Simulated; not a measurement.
# Bands by layer and vacuum level of the (111) face of CsCl-type SrCd (slab Sr6Cd5), part 2 of 2

How far below the vacuum do the levels of the (111) face of CsCl-type SrCd (slab Sr6Cd5) lie, and where along the normal do they sit?

DFT, PBEsol, plane-wave PAW, default files, scalar-relativistic (the session's first sound run).

So far, work function, upper face (eV): step 3 (relaxation, PBEsol) 2.50; step 4 (layer-resolved bands, DOS and potential, PBEsol) 2.48; step 5 (with spin–orbit coupling, PBEsol spin-orbit) 2.48.

### 6. Density and potential on the grid

This step: DFT, PBEsol, plane-wave PAW, default files, scalar-relativistic.

The density, the localisation function and the potential are written on the grid, to look at the bonding.

Contents of input.yaml:

```yaml
crystal:
  lattice:
    - [5.6610968902, 0.0, 0.0]
    - [2.8305484451, 4.9026537202, 0.0]
    - [0.0, 0.0, 24.5556656378]
  atoms:
    - { symbol: Sr, position: [0.3333333333, 0.3333333333, 0.7333059747] }
    - { symbol: Cd, position: [0.6666666667, 0.6666666667, 0.684600633] }
    - { symbol: Sr, position: [0.0, 0.0, 0.6388874944] }
    - { symbol: Cd, position: [0.3333333333, 0.3333333333, 0.5955255833] }
    - { symbol: Sr, position: [0.6666666667, 0.6666666667, 0.547059061] }
    - { symbol: Cd, position: [0.0, 0.0, 0.5] }
    - { symbol: Sr, position: [0.3333333333, 0.3333333333, 0.452940939] }
    - { symbol: Cd, position: [0.6666666667, 0.6666666667, 0.4044744167] }
    - { symbol: Sr, position: [0.0, 0.0, 0.3611125056] }
    - { symbol: Cd, position: [0.3333333333, 0.3333333333, 0.315399367] }
    - { symbol: Sr, position: [0.6666666667, 0.6666666667, 0.2666940253] }
kpoints:
  mp_grid: { grid: [12, 12, 1] }
scf:
  occupations: { method: fermi_dirac, width: 0.05 }
  n_extra_bands: 10
hamiltonian:
  xc: pbesol
  pseudopotentials: { kind: paw }
output:
  forces: true
  write_density: true
  write_potential: true
  elf: true
  volumetric_format: npy
```

The run is started by

```bash
dft run input.yaml --threads 4 --pin off --max-ram 14336MiB --backend cpu --events-out ev --progress --plain --runs-dir out
```

Wall time 26 s (4 threads of Arm Neoverse V1, shared host); peak memory 2 GiB.

Numbers from this step:

| Property | Result |
| --- | --- |
| free energy | -61875.2540 eV |
| energy at zero smearing | -61875.2156 eV |
| smearing term TS | 0.07680 eV |
| Fermi energy | 3.613 eV |

Valence density in the ca plane at fractional y = 0.333, with atoms of Sr and Cd within 0.2 Å of it. It is the smooth field of the valence electrons, not physical close to the nuclei.

Ten steps, logarithmic in the rise over the least value, from '0' (0 e/Å³) to '9' (22 e/Å³), each cell a mean:
```
00000000000000000000000000000000000000000000
00000000000000000000000000000000000000000000
00000000000000000000000000000000000000000000
00000000000000000000000000000000000000000000
00000000000000000000000000000000000000000000
00000000000000000000000000000000000000000000
00000000000000000001111100000111100000111110
00000000000000000012344210001333210001234421
00000000000000000014787420012455420001478741
00000000000000000025899621013555531012589962
00000000000000000015898521013555521002589852
00000000000000000013565310002344310001356531
00000000000000000001222110000122100000122211
00000000000000000000111000000000000000011100
00000000000000000000000000000000000000000000
```
Columns run along c (16.0 Å, from fractional 0.00 to 0.65 of the cell), rows up along a (5.7 Å). Atoms in or near the plane, at fractional coordinates: Cd at (0.60, 0.33), Sr at (0.45, 0.33), Cd at (0.32, 0.33).

ELF in the ca plane at fractional y = 0.333, with atoms of Sr and Cd within 0.2 Å of it. It is the smooth field of the valence electrons, not physical close to the nuclei.

Ten even steps from '0' (0.00) to '9' (0.85), each cell a mean:
```
00000000000122111112232222234444433221122211
00000000001111110001111111233444433211111111
00000000001111100000111111233444433211000001
00000000000111111111222111233444433211111111
00000000000122221223343222333333333322223222
00000000000122333344444333321111122333333333
00000000000112344443333333211233101343332233
00000000000112344432343233203799720233234323
00000000000012344323576422117988961132357642
00000000000012334324798532129823982132479842
00000000000012334324687422128955971132468742
00000000000012344333454323115999941233345432
00000000000112344433232233201466411243223223
00000000000112334444433333321011012334333333
00000000000122222234444333333222233333333333
```
Columns run along c (16.0 Å, from fractional 0.00 to 0.65 of the cell), rows up along a (5.7 Å). Atoms in or near the plane, at fractional coordinates: Cd at (0.60, 0.33), Sr at (0.45, 0.33), Cd at (0.32, 0.33).

Electrostatic potential energy in the ca plane at fractional y = 0.333, with atoms of Sr and Cd within 0.2 Å of it. With pseudopotentials it is smooth inside the atoms' cores, unlike the true potential.

Values in eV, 8 rows by 16 columns, each cell a mean:
```
  6   6   6   6   6   5   4   4   5   5   6   6   5   4   5   4
  6   6   6   6   6   5   3   4   4   4   6   7   5   4   4   4
  6   6   6   6   6   5   5   5   5   5   5   5   5   5   5   5
  6   6   6   6   6   6   6   0   2   5   0  -3   4   6   0   3
  6   6   6   6   7   7   3 -19 -13   3 -15 -26  -1   1 -21 -10
  6   6   6   6   7   7   2 -23 -17   3 -19 -28  -3  -1 -25 -14
  6   6   6   6   6   7   5  -7  -3   5  -5 -13   2   4  -8  -1
  6   6   6   6   6   6   5   5   5   6   4   4   5   6   5   5
```
Columns run along c (16.0 Å, from fractional 0.00 to 0.65 of the cell; values clipped at the 3rd and 97th percentile), rows up along a (5.7 Å). Atoms in or near the plane, at fractional coordinates: Cd at (0.60, 0.33), Sr at (0.45, 0.33), Cd at (0.32, 0.33).

### 7. Constant-energy maps

Analysers record intensity over the zone at fixed energy, so the same weights are taken on a square grid of wave vectors.

Edit input.yaml of step 6 so:

```diff
@@ -21,3 +21,3 @@
   occupations: { method: fermi_dirac, width: 0.05 }
-  n_extra_bands: 10
+  n_extra_bands: 22
 hamiltonian:
@@ -27,5 +27,20 @@
   forces: true
-  write_density: true
   write_potential: true
-  elf: true
-  volumetric_format: npy
+  volumetric_format: []
+  eigenstates:
+    kpoints:
+      - [0.2837117, 0.021532, 0.0]
+      - [0.3553405, 0.0573464, 0.0]
+      - [0.4269694, 0.0931608, 0.0]
+      - [0.4985982, 0.1289752, 0.0]
+      - [-0.429773, 0.1647897, 0.0]
+      - [-0.3581441, 0.2006041, 0.0]
+      # [... 113 more points ...]
+      - [-0.0716288, -0.0358144, 0.0]
+      - [0.0, 0.0, 0.0]
+    e_range: [-3.0, 1.5]
+    unfold:
+      supercell_matrix: [[1, 0, 0], [0, 1, 0], [0, 0, 1]]
+      layers:
+        axis: 3
+        edges: [0.103798, 0.382793, 0.3839, 0.6161, 0.617206, 0.896201]
```

Run time: 3 min. Hardware: 4 threads; peak memory 4.1 GiB; 12 min of CPU time.

A(k, E = +0.00 eV), top over kx and ky. Zero: Fermi level; centre [0, 0, 0]; axes [1, 0, 0], [0, 1, 0].

Values in eV⁻¹, 12 rows by 16 columns, each cell a mean:
```
1.47 1.62 1.33 0.47 0.54 0.94 1.29 2.31 2.31 1.29 0.94 0.54 0.47 1.33 1.62 1.47
1.37 1.30 1.31 0.44 0.30 0.41 0.85 1.92 1.92 0.85 0.41 0.30 0.44 1.31 1.30 1.37
1.49 1.80 1.45 0.65 0.72 1.09 1.38 2.20 2.20 1.38 1.09 0.72 0.65 1.45 1.80 1.49
1.94 2.21 1.96 1.86 1.82 1.50 1.39 1.41 1.41 1.39 1.50 1.82 1.86 1.96 2.21 1.94
1.12 0.97 1.30 2.20 1.67 1.45 1.24 1.08 1.08 1.24 1.45 1.67 2.20 1.30 0.97 1.12
0.42 0.36 1.01 1.38 1.45 1.41 0.88 1.06 1.06 0.88 1.41 1.45 1.38 1.01 0.36 0.42
0.42 0.36 1.01 1.38 1.45 1.41 0.88 1.06 1.06 0.88 1.41 1.45 1.38 1.01 0.36 0.42
1.12 0.97 1.30 2.20 1.67 1.45 1.24 1.08 1.08 1.24 1.45 1.67 2.20 1.30 0.97 1.12
1.94 2.21 1.96 1.86 1.82 1.50 1.39 1.41 1.41 1.39 1.50 1.82 1.86 1.96 2.21 1.94
1.49 1.80 1.45 0.65 0.72 1.09 1.38 2.20 2.20 1.38 1.09 0.72 0.65 1.45 1.80 1.49
1.37 1.30 1.31 0.44 0.30 0.41 0.85 1.92 1.92 0.85 0.41 0.30 0.44 1.31 1.30 1.37
1.47 1.62 1.33 0.47 0.54 0.94 1.29 2.31 2.31 1.29 0.94 0.54 0.47 1.33 1.62 1.47
```
Columns: kx (Å⁻¹) from -0.795 to 0.795; rows upwards: ky (Å⁻¹) from -0.795 to 0.795.

A(k, E = -0.50 eV), top over kx and ky. Zero: Fermi level; centre [0, 0, 0]; axes [1, 0, 0], [0, 1, 0].

Ten even steps from '_' (0.42 eV⁻¹) to '@' (2.32 eV⁻¹):
```
**==::....++__::::::--::::::__++....::==**
##**==++::--__::..==..==..::__--::++==**##
**##%%____**==++..--__--..++==**____%%##**
##++--==----__::..==..==..::__----==--++##
++==::::__++__::::::==::::::__++__::::==++
**==--::++..--%%**++==++**%%--..++::--==**
--::..__..::--##**##**##**##--::..__..::--
--..==----==**%%##%%##%%##%%**==----==..--
__++....::==++####******####++==::....++__
__----++--++%%##++==::==++##%%++--++----__
==**____####**@@**::::::**@@**####____**==
__----++--++%%##++==::==++##%%++--++----__
__++....::==++####******####++==::....++__
--..==----==**%%##%%##%%##%%**==----==..--
--::..__..::--##**##**##**##--::..__..::--
**==--::++..--%%**++==++**%%--..++::--==**
++==::::__++__::::::==::::::__++__::::==++
##++--==----__::..==..==..::__----==--++##
**##%%____**==++..--__--..++==**____%%##**
##**==++::--__::..==..==..::__--::++==**##
**==::....++__::::::--::::::__++....::==**
```
Columns: kx (Å⁻¹) from -0.795 to 0.795; rows upwards: ky (Å⁻¹) from -0.795 to 0.795.

Levels are drawn here with a half width of 0.1 eV, so heights of A(k,E) don't compare between steps with other widths.

In the map at +0.00 eV the intensity peaks 0.56 Å⁻¹ from the map's centre (the map runs past the first zone), and 77 % of the points pass 30 % of that peak; the grid step of 0.08 Å⁻¹ is coarse against sharp contours.

### 8. What came out

```
work function                                                                : 2.48 eV
states held at the top                                                       : 2.91 eV at M (47 % on each face); 2.95 eV at M (48 % on each face)
Cd 4d centre of the filled part above −10 eV, from the plotted curve, middle : -8.48 eV
```

**Reading.** The Fermi level of the (111) face of CsCl-type SrCd (slab Sr6Cd5) lies 2.48 eV below the vacuum. 2 levels of weight over 0.3 between −3.0 and 3.0 eV at the labelled points keep to the outer layers (over 36 % in the top region, under 6 % in the middle), as surface states do; of these the nearest to the zero is at 2.91 eV (M), an empty state that only inverse or two-photon photoemission would see. At 21.2 eV the valence spectrum has its highest listed peak within 10.8 eV at 8.4 eV (Cd 4d). At 1486.7 eV the valence spectrum has its highest listed peak within 13 eV at 8.4 eV (Cd 4d). The shell named is the one with most of the intensity, cross sections included, not always the one with most states there. With spin-orbit coupling on, the work function stays within 0.02 eV. Semilocal functionals put filled localised shells such as Cd 4d too near the top of the filled states. Small or evenly spaced maxima in the DOS and spectra can be ripples of the k-mesh or the slab's few quantum-well levels. The slab's own atoms span 11.5 Å, so bulk bands appear as a few quantum-well levels, and states of the two faces can mix.

[Logs are printed without paths, hosts, clocks, repeated set-up lines and the standing remarks that a program may print on its own settings, such as how far it seeks lower states.]

[Hosts, paths, dates, database ids (printed as entryN), source tags and the programs' standing remarks are cut or masked in the printed files.]

[Maps of the electrostatic potential energy from the program leave out the sawtooth potential of an applied field or a dipole correction, so their vacuum need not be flat; work functions include it.]
